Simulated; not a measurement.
Entries from a set of simulations; values are calculated unless marked as measured.

```
Bands by layer and vacuum level of trilayer T-GeI2
1.0
     4.13000    0.00000    0.00000
    -2.06500    3.57668    0.00000
     0.00000    0.00000   31.97500
I Ge
6 3
Direct
  0.33333 0.66667 0.76009
  0.66667 0.33333 0.65099
  0.33333 0.66667 0.55437
  0.66667 0.33333 0.44563
  0.33333 0.66667 0.34901
  0.66667 0.33333 0.23991
  0.00000 0.00000 0.70553
  0.00000 0.00000 0.50000
  0.00000 0.00000 0.29447
# method: DFT, PBEsol, plane-wave PAW, default files, scalar-relativistic
# program: unnamed code
# settings of one run: cutoff 420 eV, 6×6×1 k-mesh, Fermi-Dirac occupations, smearing width 0.02 eV, photon energies (21.2, 150, 400, 1486.7, 5414.7) eV, gaussian fwhm 0.45 eV, lorentzian fwhm at zero 0.05 eV, sample temperature 300 K, light linear, analyser angle 30 deg from the beam (unpolarised) or the polarisation (linear), emission gaussian fwhm 0.2 eV, DOS method Gaussian, spectral half width 0.1 eV, supercell matrix ([1, 0, 0], [0, 1, 0], [0, 0, 1]), primitive lattice ([4.13, 0.0, 0.0], [-2.065, 3.576685, 0.0], [0.0, 0.0, 31.975]) Å, paw, PAW set soft 2
# cost: 7 runs, 7.7 min in all on 4 threads of Arm Neoverse V1, shared host (the runs of this entry)
# notes: The program’s warnings: xc potential rough in thin density. At 1486.7 eV the valence spectrum has its highest listed peaks within 13 eV at 1.8 eV (I 5p), 3.2 eV (I 5p), 7.7 eV (Ge 4s) and 12.2 eV (I 5s), and the deeper Ge 3d line at 24.3 eV is higher still (without the spin–orbit splitting that a measurement shows). Spin–orbit coupling is left out, which matters for the heavy atoms here. The affinity uses the Kohn–Sham gap, which is too small, so the true affinity is lower and the true ionisation potential usually higher.
# ionisation potential: 5.48 eV
# electron affinity (Kohn–Sham): 3.64 eV
```

[Logs are printed without paths, hosts, clocks, repeated set-up lines and the standing remarks that a program may print on its own settings, such as how far it seeks lower states.]

[Hosts, paths, dates, database ids (printed as entryN), source tags and the programs' standing remarks are cut or masked in the printed files.]

[Maps of the electrostatic potential energy from the program leave out the sawtooth potential of an applied field or a dipole correction, so their vacuum need not be flat; work functions include it.]
